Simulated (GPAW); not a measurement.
```
! title: A GW chain in GPAW: CuI (P6_3mc)
! method: DFT, LDA, plane waves, PAW (and 1 further level or step)
! program: GPAW 26.7.0
! settings of one run: cutoff 600 eV, GPAW PAW setups 1.2.1 data release, 3×3×2 k-mesh, nbands 195
! cost: 3 runs, 70 s in all on 4 MPI ranks of Arm Neoverse V2, shared host (the runs of this entry)
! notes: The cell and positions come from the Crystallography Open Database and are kept as given unless a step says otherwise. This is not the form that CuI usually takes at ambient conditions. Limits: no spin polarisation; no spin-orbit coupling. Bands and cutoff are finite, so the gap is not at the basis limit. The miss can reach some tenths of an eV and take either sign; the mesh is an error of its own. The 3×3×2 mesh is coarse for this cell, which bears on the long-range parts of exchange and screening.
! LDA gap: 0.94 eV, direct
! G0W0 gap on the mesh: 2.64 eV
! GW settings: 3×3×2 mesh, 86 bands, screening to 48 eV, Godby-Needs plasmon pole
! known limits: not at the basis limit; d shell near the gap, gap tends to lie low; no spin-orbit coupling; coarse k mesh
CELL_PARAMETERS angstrom
4.31000 0.00000 0.00000
-2.15500 3.73257 0.00000
0.00000 0.00000 7.09000
ATOMIC_POSITIONS crystal
Cu 0.33333 0.66667 0.00000
Cu 0.66667 0.33333 0.50000
I 0.33333 0.66667 0.38500
I 0.66667 0.33333 0.88500
```

[Paths, hosts, dates, memory and timing lines, banners, echoed tables and standing remarks are left out of the program output.]

[Logs are printed without paths, hosts, clocks, repeated set-up lines and the standing remarks that a program may print on its own settings, such as how far it seeks lower states.]

[Runs of the session that timed out or met a known fault of the program may be left out.]

[Hosts, paths, dates, database ids (printed as entryN), source tags and the programs' standing remarks are cut or masked in the printed files.]
